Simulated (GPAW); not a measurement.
## Cost against accuracy in the optics of HfB2

Aim: to see which settings the spectrum of HfB2 depends on, and what each costs.

Calculated with GPAW 26.7.0; DFT, PBE, plane-wave PAW (GPAW data sets), scalar-relativistic, RPA, optical limit.

Report form: the programs' logs are mostly left out.

## 1. Set-up

It takes space group P6/mmm (No. 191, hexagonal). The conventional cell has a = 3.140 Å, b = 3.140 Å, c = 3.480 Å, α = 90.00°, β = 90.00°, γ = 120.00°. Nearest to Hf lie 12 B at 2.51 Å. B has 3 B at 1.81 Å and 6 Hf at 2.51 Å nearest. Farther neighbours are not listed.

Coordinates:

```cif
data_structure
_symmetry_space_group_name_H-M 'P6/mmm'
_symmetry_Int_Tables_number 191
_cell_length_a 3.1400
_cell_length_b 3.1400
_cell_length_c 3.4800
_cell_angle_alpha 90.000
_cell_angle_beta 90.000
_cell_angle_gamma 120.000
_cell_volume 29.71
loop_
_atom_site_label
_atom_site_type_symbol
_atom_site_symmetry_multiplicity
_atom_site_Wyckoff_symbol
_atom_site_fract_x
_atom_site_fract_y
_atom_site_fract_z
_atom_site_occupancy
Hf1 Hf 1 a 0.00000 0.00000 0.00000 1
B1 B 2 d 0.66667 0.33333 0.50000 1
```

## 2. Ground state

First the ground state: is it a metal or has it a gap?

This step: DFT, PBE, plane-wave PAW (GPAW data sets), scalar-relativistic, ground state (GPAW 26.7.0).

gs.py

```python
from ase import Atoms
from ase.dft.bandgap import bandgap
from gpaw import GPAW, PW, FermiDirac

atoms = Atoms(['Hf', 'B', 'B'],
              cell=[[3.140000000010, 0.000000000000, 0.000000000000],
                    [-1.570000000005, 2.719319767892, 0.000000000000],
                    [0.000000000000, 0.000000000000, 3.480000000000]],
              scaled_positions=[[0.000000000000, 0.000000000000, 0.000000000000],
                                [0.666666666667, 0.333333333333, 0.500000000000],
                                [0.333333333333, 0.666666666667, 0.500000000000]],
              pbc=[True, True, True])
atoms.calc = GPAW(mode=PW(400), xc='PBE', kpts={'size': (9, 9, 7), 'gamma': True},
                  occupations=FermiDirac(0.05), maxiter=150, txt='gs.txt')
print('energy (eV)', atoms.get_potential_energy())
print('Fermi level (eV)', atoms.calc.get_fermi_level())
print('valence electrons', atoms.calc.get_number_of_electrons())
print('gap (eV)', bandgap(atoms.calc, output=None)[0])
print('direct gap (eV)', bandgap(atoms.calc, direct=True, output=None)[0])
atoms.calc.write('gs.gpw')
```

Run with:

```bash
OMP_NUM_THREADS=1 python gs.py
```

Run time: 7.8 s. Hardware: 1 thread of Arm Neoverse V2, shared host; peak memory 0.13 GiB.

Numbers from this step:

| Item | Value |
| --- | --- |
| energy | -23.88 eV |
| Fermi energy | 12.75 eV |
| electrons | 18 |

There are states at the Fermi level within the smearing, so the occupations stay smeared and the carriers get a Drude term.

## 3. Bands for the response

The response needs many more empty bands than the density does.

This step: DFT, PBE, plane-wave PAW (GPAW data sets), scalar-relativistic, bands at fixed density (GPAW 26.7.0).

nscf.py

```python
from ase.dft.bandgap import bandgap
from gpaw import GPAW, FermiDirac

calc = GPAW('gs.gpw').fixed_density(kpts={'size': (18, 18, 18), 'gamma': True}, nbands=32, convergence={'bands': 26},
                                    occupations=FermiDirac(0.05), txt='nscf.txt')
print('gap (eV)', bandgap(calc, output=None)[0])
print('direct gap (eV)', bandgap(calc, direct=True, output=None)[0])
print('top band over the Fermi level (eV)', min(calc.get_eigenvalues(kpt=k)[25] for k in range(len(calc.get_ibz_k_points()))) - calc.get_fermi_level())
calc.write('full.gpw', mode='all')
```

Run with:

```bash
OMP_NUM_THREADS=1 python nscf.py
```

The job ended after 83 s (1 thread; peak memory 0.29 GiB).

## 4. Dielectric function, RPA

Local fields let the induced charge screen the field inside the cell, which as a rule lowers ε, most along directions where the density is uneven.

This step: DFT, PBE, plane-wave PAW (GPAW data sets), scalar-relativistic, RPA, optical limit (GPAW 26.7.0).

df.py

```python
from gpaw.response.df import DielectricFunction

df = DielectricFunction('full.gpw', frequencies={'type': 'nonlinear', 'domega0': 0.03, 'omega2': 8},
                        ecut=30,
                        eta=0.2,
                        nbands=26,
                        rate=0.1,
                        txt='df.txt')
for direction in ['x', 'z']:
    df.get_dielectric_function(xc='RPA', direction=direction, filename=f'df_{direction}.csv')
```

Run with:

```bash
OMP_NUM_THREADS=1 python df.py
```

Run time: 18 s. Hardware: 1 thread; peak memory 0.24 GiB.

Numbers from this step:

| Property | Result |
| --- | --- |
| main peak of the optical conductivity above 1 eV, first axis | 9.787 eV |

The Im ε by photon energy; read off at these points:

| photon energy (eV) | E ∥ x | E ∥ z |
| --- | --- | --- |
| 0.5 | 51.6 | 48.0 |
| 1.0 | 24.7 | 28.4 |
| 1.5 | 21.5 | 19.3 |
| 2.0 | 16.2 | 18.9 |
| 2.5 | 16.4 | 17.7 |
| 3.0 | 12.0 | 12.2 |
| 3.5 | 10.00 | 11.3 |
| 4.0 | 10.3 | 12.3 |
| 4.5 | 8.03 | 10.2 |
| 5.0 | 7.88 | 7.63 |
| 5.5 | 8.03 | 6.91 |
| 6.0 | 7.38 | 6.58 |
| 6.5 | 7.08 | 6.24 |
| 7.0 | 6.68 | 6.22 |
| 7.5 | 6.88 | 7.01 |
| 8.0 | 7.15 | 7.50 |
| 8.5 | 7.51 | 7.31 |
| 9.0 | 7.95 | 7.18 |
| 9.5 | 7.18 | 6.17 |
| 10.0 | 6.90 | 6.40 |
| 10.5 | 5.80 | 5.64 |
| 11.0 | 5.63 | 5.74 |
| 11.5 | 4.18 | 4.32 |
| 12.0 | 3.29 | 2.93 |
| 12.5 | 2.70 | 2.37 |
| 13.0 | 2.27 | 2.02 |
| 13.5 | 2.12 | 1.71 |
| 14.0 | 1.86 | 1.53 |
| 14.5 | 1.65 | 1.38 |

## 5. Fewer bands

Against step 4, at the same geometry, the band count changes.

How many empty bands does the window need?

df.py, as its differences from that of step 4:

```diff
@@ -5,6 +5,6 @@
                         eta=0.2,
-                        nbands=26,
+                        nbands=14,
                         rate=0.1,
                         txt='df.txt')
-for direction in ['x', 'z']:
+for direction in ['x']:
     df.get_dielectric_function(xc='RPA', direction=direction, filename=f'df_{direction}.csv')
```

Run with:

```bash
OMP_NUM_THREADS=1 python df.py
```

It took 11 s on 1 thread; peak memory 0.24 GiB.

This step gave:

| Quantity | Value |
| --- | --- |
| main peak of the optical conductivity above 1 eV, first axis | 8.871 eV |

The runs together. Im ε against photon energy; read off at these points:

| photon energy (eV) | base run | fewer bands |
| --- | --- | --- |
| 0.5 | 51.6 | 51.6 |
| 1.0 | 24.7 | 24.7 |
| 1.5 | 21.5 | 21.5 |
| 2.0 | 16.2 | 16.2 |
| 2.5 | 16.4 | 16.3 |
| 3.0 | 12.0 | 12.0 |
| 3.5 | 10.00 | 9.98 |
| 4.0 | 10.3 | 10.3 |
| 4.5 | 8.03 | 8.01 |
| 5.0 | 7.88 | 7.85 |
| 5.5 | 8.03 | 8.00 |
| 6.0 | 7.38 | 7.35 |
| 6.5 | 7.08 | 7.04 |
| 7.0 | 6.68 | 6.63 |
| 7.5 | 6.88 | 6.78 |
| 8.0 | 7.15 | 6.98 |
| 8.5 | 7.51 | 7.16 |
| 9.0 | 7.95 | 7.33 |
| 9.5 | 7.18 | 6.39 |
| 10.0 | 6.90 | 5.82 |
| 10.5 | 5.80 | 4.48 |
| 11.0 | 5.63 | 3.55 |
| 11.5 | 4.18 | 2.36 |
| 12.0 | 3.29 | - |
| 12.5 | 2.70 | - |
| 13.0 | 2.27 | - |
| 13.5 | 2.12 | - |
| 14.0 | 1.86 | - |
| 14.5 | 1.65 | - |

The conductivity's main peak above 1 eV, at 9.79 eV before, now lies at 8.87 eV, at about the same cost with the bands' step included (this step alone took 11 s, against 18 s). The two runs hold different numbers of directions, so their times don't compare closely.

## 6. Carrier damping, 0.4 eV

The carriers' scattering rate is a typed number in the Drude term.

df.py, as its differences from that of step 5:

```diff
@@ -5,4 +5,4 @@
                         eta=0.2,
-                        nbands=14,
-                        rate=0.1,
+                        nbands=26,
+                        rate=0.4,
                         txt='df.txt')
```

Run with:

```bash
OMP_NUM_THREADS=1 python df.py
```

It took 18 s on 1 thread; peak memory 0.24 GiB.

Read-outs, printed or worked out from the files:

- main peak of the optical conductivity above 1 eV, first axis: 9.787 eV

The runs together. Table of Im ε by photon energy; read off at these points:

| photon energy (eV) | base run | carrier damping, 0.4 eV |
| --- | --- | --- |
| 0.5 | 51.6 | - |
| 1.0 | 24.7 | - |
| 1.5 | 21.5 | 24.9 |
| 2.0 | 16.2 | 17.8 |
| 2.5 | 16.4 | 17.2 |
| 3.0 | 12.0 | 12.5 |
| 3.5 | 10.00 | 10.3 |
| 4.0 | 10.3 | 10.5 |
| 4.5 | 8.03 | 8.18 |
| 5.0 | 7.88 | 7.98 |
| 5.5 | 8.03 | 8.11 |
| 6.0 | 7.38 | 7.44 |
| 6.5 | 7.08 | 7.13 |
| 7.0 | 6.68 | 6.72 |
| 7.5 | 6.88 | 6.91 |
| 8.0 | 7.15 | 7.18 |
| 8.5 | 7.51 | 7.54 |
| 9.0 | 7.95 | 7.97 |
| 9.5 | 7.18 | 7.19 |
| 10.0 | 6.90 | 6.92 |
| 10.5 | 5.80 | 5.81 |
| 11.0 | 5.63 | 5.64 |
| 11.5 | 4.18 | 4.19 |
| 12.0 | 3.29 | 3.29 |
| 12.5 | 2.70 | 2.70 |
| 13.0 | 2.27 | 2.27 |
| 13.5 | 2.12 | 2.13 |
| 14.0 | 1.86 | 1.86 |
| 14.5 | 1.65 | 1.66 |

The conductivity's main peak above 1 eV stays at 9.79 eV, at about the same cost with the bands' step included (this step alone took 18 s, against 18 s). The two runs hold different numbers of directions, so their times don't compare closely.

## 7. ALDA kernel

The adiabatic LDA kernel adds short-range exchange and correlation to the response; in crystals it binds no excitons.

This step: DFT, PBE, plane-wave PAW (GPAW data sets), scalar-relativistic, linear-response TDDFT with the ALDA kernel, optical limit (GPAW 26.7.0).

df.py

```python
from gpaw.response.df import DielectricFunction

df = DielectricFunction('full.gpw', frequencies={'type': 'nonlinear', 'domega0': 0.03, 'omega2': 8},
                        ecut=30,
                        eta=0.2,
                        nbands=26,
                        rate=0.1,
                        txt='df.txt')
for direction in ['x']:
    df.get_dielectric_function(xc='ALDA', direction=direction, filename=f'df_{direction}.csv')
```

Run with:

```bash
OMP_NUM_THREADS=1 python df.py
```

It took 18 s on 1 thread; peak memory 0.33 GiB.

The runs together. The Im ε by photon energy; read off at these points:

| photon energy (eV) | base run | ALDA kernel |
| --- | --- | --- |
| 0.5 | 51.6 | 51.6 |
| 1.0 | 24.7 | 24.7 |
| 1.5 | 21.5 | 21.5 |
| 2.0 | 16.2 | 16.2 |
| 2.5 | 16.4 | 16.4 |
| 3.0 | 12.0 | 12.1 |
| 3.5 | 10.00 | 10.00 |
| 4.0 | 10.3 | 10.3 |
| 4.5 | 8.03 | 8.03 |
| 5.0 | 7.88 | 7.88 |
| 5.5 | 8.03 | 8.03 |
| 6.0 | 7.38 | 7.38 |
| 6.5 | 7.08 | 7.08 |
| 7.0 | 6.68 | 6.68 |
| 7.5 | 6.88 | 6.88 |
| 8.0 | 7.15 | 7.15 |
| 8.5 | 7.51 | 7.51 |
| 9.0 | 7.95 | 7.94 |
| 9.5 | 7.18 | 7.17 |
| 10.0 | 6.90 | 6.89 |
| 10.5 | 5.80 | 5.80 |
| 11.0 | 5.63 | 5.62 |
| 11.5 | 4.18 | 4.18 |
| 12.0 | 3.29 | 3.28 |
| 12.5 | 2.70 | 2.69 |
| 13.0 | 2.27 | 2.26 |
| 13.5 | 2.12 | 2.11 |
| 14.0 | 1.86 | 1.85 |
| 14.5 | 1.65 | 1.64 |

The conductivity's main peak above 1 eV stays at 9.79 eV, at about the same cost with the bands' step included (this step alone took 18 s, against 18 s). The two runs hold different numbers of directions, so their times don't compare closely.

## 8. Coarser mesh, 12×12×12

A change of the response mesh tests the sum over the zone.

This step: DFT, PBE, plane-wave PAW (GPAW data sets), scalar-relativistic, bands at fixed density (GPAW 26.7.0).

nscf.py, as its differences from that of step 3:

```diff
@@ -3,3 +3,3 @@
 
-calc = GPAW('gs.gpw').fixed_density(kpts={'size': (18, 18, 18), 'gamma': True}, nbands=32, convergence={'bands': 26},
+calc = GPAW('gs.gpw').fixed_density(kpts={'size': (12, 12, 12), 'gamma': True}, nbands=32, convergence={'bands': 26},
                                     occupations=FermiDirac(0.05), txt='nscf.txt')
```

Run with:

```bash
OMP_NUM_THREADS=1 python nscf.py
```

Run time: 31 s. Hardware: 1 thread; peak memory 0.19 GiB.

## 9. Dielectric function on the coarser mesh, 12×12×12

The spectrum is a sum over the zone, so the mesh is the first thing to converge.

This step: DFT, PBE, plane-wave PAW (GPAW data sets), scalar-relativistic, RPA, optical limit (GPAW 26.7.0).

df.py, as its differences from that of step 7:

```diff
@@ -9,2 +9,2 @@
 for direction in ['x']:
-    df.get_dielectric_function(xc='ALDA', direction=direction, filename=f'df_{direction}.csv')
+    df.get_dielectric_function(xc='RPA', direction=direction, filename=f'df_{direction}.csv')
```

Run with:

```bash
OMP_NUM_THREADS=1 python df.py
```

Run time: 7.6 s. Hardware: 1 thread; peak memory 0.22 GiB.

The sum runs over mesh points 0.19 Å⁻¹ apart with no interpolation, so peaks are partly noise of the mesh, and the Drude plasma energy, a sum over the Fermi surface, isn't converged.

The Im ε has structure finer than the step of the table below, so its rows give means over 0.5 eV, whole bins alone (the curve runs from 0.305 to 15.0 eV). Peaks (eV: height): dielectric function on the coarser mesh, 12×12×12 1.80: 24.7, 3.14: 15.4.

The runs together. Table of Im ε by photon energy; means over each step:

| photon energy (eV) | base run | dielectric function on the coarser mesh, 12×12×12 |
| --- | --- | --- |
| 1.0 | 25.5 | 19.2 |
| 1.5 | 21.7 | 19.7 |
| 2.0 | 16.5 | 21.0 |
| 2.5 | 16.0 | 11.9 |
| 3.0 | 12.1 | 13.7 |
| 3.5 | 10.2 | 10.6 |
| 4.0 | 10.0 | 8.95 |
| 4.5 | 8.17 | 8.30 |
| 5.0 | 7.88 | 8.16 |
| 5.5 | 8.01 | 7.89 |
| 6.0 | 7.50 | 7.14 |
| 6.5 | 7.04 | 7.35 |
| 7.0 | 6.73 | 6.80 |
| 7.5 | 6.88 | 6.55 |
| 8.0 | 7.14 | 7.08 |
| 8.5 | 7.58 | 8.17 |
| 9.0 | 7.88 | 7.43 |
| 9.5 | 7.29 | 7.26 |
| 10.0 | 6.92 | 7.02 |
| 10.5 | 5.90 | 5.86 |
| 11.0 | 5.54 | 5.50 |
| 11.5 | 4.22 | 4.40 |
| 12.0 | 3.28 | 3.24 |
| 12.5 | 2.71 | 2.51 |
| 13.0 | 2.29 | 2.40 |
| 13.5 | 2.12 | 2.19 |
| 14.0 | 1.87 | 1.77 |
| 14.5 | 1.66 | 1.68 |

## 10. Results

| Item | Value |
| --- | --- |
| main peak of the optical conductivity above 1 eV, first axis | 9.79 eV |

The conductivity's main peak above 1 eV moves most in “fewer bands” (-9 %). It changes by under 1 % in “ALDA kernel” and “carrier damping, 0.4 eV”. The carriers' damping of 0.1 eV is typed, not computed; it shapes the response at the lowest energies. Spin-orbit coupling is left out although heavy atoms are present. The sum runs over mesh points, so small or evenly spaced maxima can still be ripples of the mesh. In this version of GPAW the matrix elements of the optical limit are incomplete, which can lower ε − 1 by up to a tenth where first-row anions or d states rule, and shift it by more in d metals. GPAW's carrier term has the form −ωp²/(ω + i·rate)², which damps like twice the rate and fails at low energy, so the curves leave the lowest energies out.

[Machine, clock and banner lines and Python warnings are left out of the logs.]

[Logs are printed without paths, hosts, clocks, repeated set-up lines and the standing remarks that a program may print on its own settings, such as how far it seeks lower states.]

[Hosts, paths, dates, database ids (printed as entryN), source tags and the programs' standing remarks are cut or masked in the printed files.]
